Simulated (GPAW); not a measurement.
**How MoSe2 absorbs and reflects light**

Aim: the dielectric function of MoSe2, and the optical constants that follow from it. The cell comes from an older database entry, whose edges can differ from later determinations, mostly by under a per cent.

Program: GPAW 26.7.0. Level of theory: DFT, PBE, plane-wave PAW (GPAW data sets), scalar-relativistic, RPA, optical limit. Results are calculated unless marked as measured.

This is a report of a sequence of runs, with most program output left out.

The database entry behind the starting cell has ideal inner coordinates that were not refined, so it need not match the best structure at ambient conditions.

## Step 1: Starting point

Symmetry: P6_3/mmc, No. 194, hexagonal system. The conventional cell has a = 3.288 Å, b = 3.288 Å, c = 12.900 Å, α = 90.00°, β = 90.00°, γ = 120.00°. Nearest to Mo lie 6 Se at 2.49 Å. Nearest to Se lie 3 Mo at 2.49 Å. Farther neighbours and most contacts between anions are not listed.

Structure file:

```cif
data_structure
_symmetry_space_group_name_H-M 'P 1'
_symmetry_Int_Tables_number 1
_cell_length_a 3.2880
_cell_length_b 3.2880
_cell_length_c 12.9000
_cell_angle_alpha 90.000
_cell_angle_beta 90.000
_cell_angle_gamma 120.000
_cell_volume 120.78
loop_
_atom_site_label
_atom_site_type_symbol
_atom_site_fract_x
_atom_site_fract_y
_atom_site_fract_z
_atom_site_occupancy
Mo1 Mo 0.66667 0.33333 0.75000 1
Mo2 Mo 0.33333 0.66667 0.25000 1
Se3 Se 0.66667 0.33333 0.37500 1
Se4 Se 0.33333 0.66667 0.87500 1
Se5 Se 0.66667 0.33333 0.12500 1
Se6 Se 0.33333 0.66667 0.62500 1
```

## Step 2: Ground state

The self-consistent density comes first; it also tells whether there is a gap, which decides the occupations and the need for a Drude term.

This step: DFT, PBE, plane-wave PAW (GPAW data sets), scalar-relativistic, ground state (GPAW 26.7.0).

gs.py reads:

```python
from ase import Atoms
from ase.dft.bandgap import bandgap
from gpaw import GPAW, PW, FermiDirac

atoms = Atoms(['Mo', 'Mo', 'Se', 'Se', 'Se', 'Se'],
              cell=[[3.288000000000, 0.000000000000, 0.000000000000],
                    [-1.644000000000, 2.847491527600, 0.000000000000],
                    [0.000000000000, 0.000000000000, 12.900000000000]],
              scaled_positions=[[0.666666666700, 0.333333333300, 0.750000000000],
                                [0.333333333300, 0.666666666700, 0.250000000000],
                                [0.666666666700, 0.333333333300, 0.375000000000],
                                [0.333333333300, 0.666666666700, 0.875000000000],
                                [0.666666666700, 0.333333333300, 0.125000000000],
                                [0.333333333300, 0.666666666700, 0.625000000000]],
              pbc=[True, True, True])
atoms.calc = GPAW(mode=PW(500), xc='PBE', kpts={'size': (9, 9, 2), 'gamma': True},
                  occupations=FermiDirac(0.05), maxiter=150, txt='gs.txt')
print('energy (eV)', atoms.get_potential_energy())
print('Fermi level (eV)', atoms.calc.get_fermi_level())
print('valence electrons', atoms.calc.get_number_of_electrons())
print('gap (eV)', bandgap(atoms.calc, output=None)[0])
print('direct gap (eV)', bandgap(atoms.calc, direct=True, output=None)[0])
atoms.calc.write('gs.gpw')
```

Started as:

```bash
> OMP_NUM_THREADS=1 python gs.py
```

Wall time 58 s (1 thread of Arm Neoverse V1, shared host); peak memory 0.22 GiB.

This step gave:

```
energy                 : -40.36 eV
Fermi energy           : 8.822 eV
gap on the k-mesh      : 0.8688 eV
direct gap on the mesh : 1.361 eV
electrons              : 52
```

There is a gap, 0.87 eV on this mesh (points off the mesh can give less), so no carriers' term is needed.

## Step 3: Bands for the response

At the fixed density, many empty bands are solved on the mesh of the response, since the spectrum sums over them.

This step: DFT, PBE, plane-wave PAW (GPAW data sets), scalar-relativistic, bands at fixed density (GPAW 26.7.0).

nscf.py reads:

```python
from ase.dft.bandgap import bandgap
from gpaw import GPAW, FermiDirac

calc = GPAW('gs.gpw').fixed_density(kpts={'size': (12, 12, 3), 'gamma': True}, nbands=86, convergence={'bands': 80},
                                    occupations=FermiDirac(0.001), txt='nscf.txt')
print('gap (eV)', bandgap(calc, output=None)[0])
print('direct gap (eV)', bandgap(calc, direct=True, output=None)[0])
print('top band over the Fermi level (eV)', min(calc.get_eigenvalues(kpt=k)[79] for k in range(len(calc.get_ibz_k_points()))) - calc.get_fermi_level())
calc.write('full.gpw', mode='all')
```

Started as:

```bash
> OMP_NUM_THREADS=1 python nscf.py
```

Wall time 8.5 min (1 thread); peak memory 0.44 GiB.

## Step 4: Dielectric function, RPA

Local fields let the induced charge screen the field inside the cell, which as a rule lowers ε, most along directions where the density is uneven.

This step: DFT, PBE, plane-wave PAW (GPAW data sets), scalar-relativistic, RPA, optical limit (GPAW 26.7.0).

df.py reads:

```python
from gpaw.response.df import DielectricFunction

df = DielectricFunction('full.gpw', frequencies={'type': 'nonlinear', 'domega0': 0.03, 'omega2': 8},
                        ecut=50,
                        eta=0.15,
                        nbands=80,
                        txt='df.txt')
for direction in ['x', 'z']:
    df.get_dielectric_function(xc='RPA', direction=direction, filename=f'df_{direction}.csv')
```

Started as:

```bash
> OMP_NUM_THREADS=1 python df.py
```

The job ended after 78 s (1 thread; peak memory 0.42 GiB).

Read-outs, printed or worked out from the files:

| Item | Value |
| --- | --- |
| electronic dielectric constant ε∞, mean over x, y and z (by symmetry where fewer were run) | 12.15 |
| main peak of Im epsilon, first axis | 2.791 eV |

Some rows of df_x.csv (energy; Re and Im without local fields; Re and Im with them):

```text
0.000000, 15.731108, 0.000000, 14.915358, 0.000000
0.429336, 16.056590, 0.241695, 15.211066, 0.219002
0.878195, 17.291629, 0.677166, 16.324691, 0.605219
1.347938, 20.122393, 3.116877, 18.863093, 2.689381
1.840057, 21.298669, 8.690714, 20.436608, 7.353411
2.356191, 21.053453, 17.319986, 21.461969, 15.305760
2.898142, 7.282375, 20.976818, 8.556592, 20.978046
3.467895, 4.635216, 14.344160, 4.153007, 15.090366
4.067647, 2.958806, 13.671756, 1.617722, 13.403794
4.699832, -1.223339, 11.677629, -1.706804, 10.979582
5.367152, -2.225638, 9.625225, -2.312332, 8.762497
6.072622, -2.738682, 7.420457, -2.086913, 7.160828
6.819608, -2.542538, 4.481851, -2.601441, 4.452616
7.611886, -1.372596, 2.773432, -1.556343, 2.760798
8.453705, 1.055366, 2.652885, 0.580740, 2.505675
9.349861, 1.505127, 4.315710, 0.977336, 3.690034
10.305790, -0.402932, 4.418767, -0.403220, 3.781217
11.327680, -1.565852, 3.250719, -1.340796, 2.831952
12.422601, -1.051708, 2.300387, -0.897838, 1.919736
13.598673, -1.031471, 1.864743, -0.812284, 1.511456
```

Values under the direct gap are tails of Lorentzian lines. The Im ε by photon energy; read off at these points:

| photon energy (eV) | E ∥ x | E ∥ z |
| --- | --- | --- |
| 0.00 | 0 | 0 |
| 0.25 | 0.121 | 0.0261 |
| 0.50 | 0.263 | 0.0548 |
| 0.75 | 0.458 | 0.0896 |
| 1.00 | 0.808 | 0.136 |
| 1.25 | 1.82 | 0.207 |
| 1.50 | 3.65 | 0.333 |
| 1.75 | 5.89 | 0.619 |
| 2.00 | 7.90 | 1.54 |
| 2.25 | 12.2 | 4.21 |
| 2.50 | 18.2 | 6.33 |
| 2.75 | 21.6 | 4.62 |
| 3.00 | 19.5 | 4.49 |
| 3.25 | 17.3 | 3.41 |
| 3.50 | 15.1 | 3.57 |
| 3.75 | 15.5 | 3.66 |
| 4.00 | 13.6 | 3.18 |
| 4.25 | 13.7 | 2.96 |
| 4.50 | 12.9 | 2.44 |
| 4.75 | 10.7 | 2.66 |
| 5.00 | 10.2 | 2.68 |
| 5.25 | 9.01 | 2.83 |
| 5.50 | 7.90 | 2.59 |
| 5.75 | 7.30 | 2.97 |
| 6.00 | 7.10 | 3.16 |
| 6.25 | 6.74 | 3.05 |
| 6.50 | 5.31 | 3.29 |
| 6.75 | 4.65 | 3.43 |
| 7.00 | 3.72 | 4.08 |
| 7.25 | 3.69 | 5.18 |
| 7.50 | 3.07 | 5.34 |
| 7.75 | 2.49 | 4.41 |
| 8.00 | 2.22 | 3.88 |
| 8.25 | 2.25 | 3.87 |
| 8.50 | 2.61 | 4.45 |
| 8.75 | 2.86 | 5.88 |
| 9.00 | 3.06 | 6.59 |
| 9.25 | 3.53 | 6.81 |
| 9.50 | 3.95 | 7.21 |
| 9.75 | 4.16 | 6.24 |
| 10.00 | 4.34 | 5.84 |
| 10.25 | 3.91 | 5.53 |
| 10.50 | 3.91 | 5.53 |
| 10.75 | 4.15 | 5.50 |
| 11.00 | 3.92 | 5.11 |
| 11.25 | 3.00 | 5.06 |
| 11.50 | 2.91 | 4.49 |
| 11.75 | 2.68 | 3.91 |
| 12.00 | 2.45 | 3.48 |
| 12.25 | 2.11 | 3.30 |
| 12.50 | 1.98 | 2.77 |
| 12.75 | 2.33 | 2.50 |
| 13.00 | 2.15 | 2.15 |
| 13.25 | 1.80 | 1.82 |
| 13.50 | 1.55 | 1.71 |
| 13.75 | 1.53 | 1.85 |

Re ε against photon energy:

| photon energy (eV) | E ∥ x | E ∥ z |
| --- | --- | --- |
| 0.0 | 14.9 | 6.63 |
| 0.5 | 15.3 | 6.72 |
| 1.0 | 16.9 | 7.02 |
| 1.5 | 19.0 | 7.71 |
| 2.0 | 20.2 | 9.57 |
| 2.5 | 18.6 | 6.71 |
| 3.0 | 6.77 | 4.69 |
| 3.5 | 4.17 | 4.78 |
| 4.0 | 1.30 | 3.97 |
| 4.5 | -0.978 | 4.19 |
| 5.0 | -1.83 | 4.48 |
| 5.5 | -2.51 | 4.56 |
| 6.0 | -1.91 | 4.62 |
| 6.5 | -3.07 | 4.86 |
| 7.0 | -2.23 | 5.28 |
| 7.5 | -1.78 | 3.58 |
| 8.0 | -0.460 | 3.41 |
| 8.5 | 0.623 | 4.74 |
| 9.0 | 0.904 | 3.77 |
| 9.5 | 0.898 | 1.73 |
| 10.0 | 0.173 | 0.540 |
| 10.5 | -0.222 | 0.299 |
| 11.0 | -1.31 | -0.511 |
| 11.5 | -1.13 | -1.29 |
| 12.0 | -1.27 | -1.30 |
| 12.5 | -0.752 | -1.38 |
| 13.0 | -1.09 | -1.16 |
| 13.5 | -0.926 | -0.401 |

Values under the direct gap are tails of Lorentzian lines. Table of Im ε, E ∥ x by photon energy; read off at these points:

```csv
photon energy (eV),without local fields,with local fields
0.00,0,0
0.50,0.290,0.263
1.00,0.910,0.808
1.50,4.24,3.65
2.00,9.04,7.90
2.50,19.5,18.2
2.74,22.3,21.6
2.78,22.3,21.8
3.00,19.1,19.5
3.50,14.4,15.1
4.00,13.6,13.6
4.50,13.7,12.9
5.00,11.0,10.2
5.50,8.77,7.90
6.00,7.54,7.10
6.50,5.23,5.31
7.00,3.78,3.72
7.50,3.07,3.07
8.00,2.23,2.22
8.50,2.78,2.61
9.00,3.43,3.06
9.50,4.67,3.95
10.00,5.31,4.34
10.50,4.72,3.91
11.00,4.52,3.92
11.50,3.40,2.91
12.00,2.82,2.45
12.50,2.41,1.98
13.00,2.48,2.15
13.50,1.86,1.55
```

The loss function −Im 1/ε at q → 0 has structure finer than the step of the table below, so its rows give means over 0.5 eV, whole bins alone (the curve runs from 0 to 14.0 eV). Peaks (eV: height): E ∥ x 8.27: 0.445, 12.50: 0.442; E ∥ z 13.60: 0.564.

Values under the direct gap are tails of Lorentzian lines. Loss function −Im 1/ε at q → 0 against energy loss; means over each step:

```csv
energy loss (eV),E ∥ x,E ∥ z
0.5,0.00114,0.00123
1.0,0.00306,0.00282
1.5,0.00920,0.00582
2.0,0.0166,0.0193
2.5,0.0265,0.0708
3.0,0.0449,0.105
3.5,0.0606,0.104
4.0,0.0696,0.122
4.5,0.0796,0.109
5.0,0.0972,0.100
5.5,0.116,0.0967
6.0,0.129,0.1000
6.5,0.144,0.0957
7.0,0.197,0.0928
7.5,0.254,0.129
8.0,0.407,0.144
8.5,0.376,0.109
9.0,0.298,0.116
9.5,0.243,0.136
10.0,0.237,0.170
10.5,0.252,0.180
11.0,0.236,0.190
11.5,0.294,0.206
12.0,0.324,0.248
12.5,0.410,0.289
13.0,0.377,0.373
13.5,0.476,0.532
```

The refractive index n and extinction k by photon energy:

```csv
photon energy (eV),"n, E ∥ x","k, E ∥ x","n, E ∥ z","k, E ∥ z"
0.0,3.86,0,2.57,0
0.5,3.91,0.0335,2.59,0.0106
1.0,4.11,0.0984,2.65,0.0258
1.5,4.38,0.417,2.78,0.0599
2.0,4.58,0.862,3.10,0.249
2.5,4.72,1.93,2.82,1.12
3.0,3.70,2.63,2.36,0.948
3.5,3.15,2.39,2.32,0.770
4.0,2.73,2.49,2.13,0.748
4.5,2.44,2.64,2.12,0.574
5.0,2.06,2.47,2.20,0.608
5.5,1.70,2.32,2.21,0.586
6.0,1.65,2.15,2.26,0.699
6.5,1.24,2.15,2.32,0.710
7.0,1.03,1.81,2.44,0.835
7.5,0.941,1.63,2.24,1.19
8.0,0.952,1.17,2.07,0.937
8.5,1.29,1.02,2.37,0.937
9.0,1.43,1.07,2.38,1.38
9.5,1.57,1.26,2.14,1.69
10.0,1.50,1.44,1.79,1.63
10.5,1.36,1.44,1.71,1.62
11.0,1.19,1.65,1.52,1.68
11.5,0.998,1.46,1.30,1.73
12.0,0.863,1.42,1.10,1.58
12.5,0.827,1.20,0.927,1.50
13.0,0.811,1.32,0.802,1.34
13.5,0.663,1.17,0.825,1.04
```

At chosen wavelengths:

```csv
wavelength (nm),n x,k x,R (%) x,1/α x,n z,k z,R (%) z,1/α z
1550,4.01,0.064,36.1,1.9 µm,2.62,0.019,20.0,6.6 µm
1064,4.22,0.156,38.1,543 nm,2.68,0.033,20.9,2.5 µm
800,4.40,0.430,40.0,148 nm,2.80,0.066,22.4,961 nm
532,4.89,1.483,47.0,29 nm,3.15,0.812,29.6,52 nm
308,2.73,2.458,45.3,10.0 nm,2.13,0.738,17.6,33 nm
248,2.06,2.466,46.6,8.0 nm,2.20,0.608,17.1,32 nm
193,1.31,2.199,48.5,7.0 nm,2.31,0.684,19.1,22 nm
```

Below the direct gap, k and the depth come from the tails of the Lorentzian lines, not from transitions.

Rows near the edge hang on the gap, which this functional as a rule makes too small, and phonon-assisted absorption is left out.

## Step 5: Outcome

| Item | Value |
| --- | --- |
| electronic dielectric constant ε∞, mean over x, y and z (by symmetry where fewer were run) (RPA) | 12.2 |
| main peak of Im epsilon, first axis | 2.79 eV |

In words: At this level (PBE, RPA) MoSe2 has a mean ε∞ = 12.2 and n = 4.01 at 1550 nm (E ∥ x), and Im ε peaks at 2.8 eV (E ∥ x). On the mesh the gap is 0.87 eV and the least direct gap 1.36 eV, so on this mesh the band edges lie at different points. Local fields change the static value along x from 15.73 to 14.91 (-5 %). Distinct maxima of Im ε, read by a parabola through the highest points, lie at 2.79 eV (22) and 10.06 eV (4.4) for E ∥ x. The static values by axis are 14.91 (x), 6.63 (z). Excitons and phonon-assisted transitions are missing; PBE gaps are as a rule too small, which pulls the onset down and ε∞ up. The sum runs over mesh points, so small or evenly spaced maxima can still be ripples of the mesh. In this version of GPAW the matrix elements of the optical limit are incomplete, which can lower ε − 1 by up to a tenth where first-row anions or d states rule, and shift it by more in d metals.

[Machine, clock and banner lines and Python warnings are left out of the logs.]

[Logs are printed without paths, hosts, clocks, repeated set-up lines and the standing remarks that a program may print on its own settings, such as how far it seeks lower states.]

[Hosts, paths, dates, database ids (printed as entryN), source tags and the programs' standing remarks are cut or masked in the printed files.]
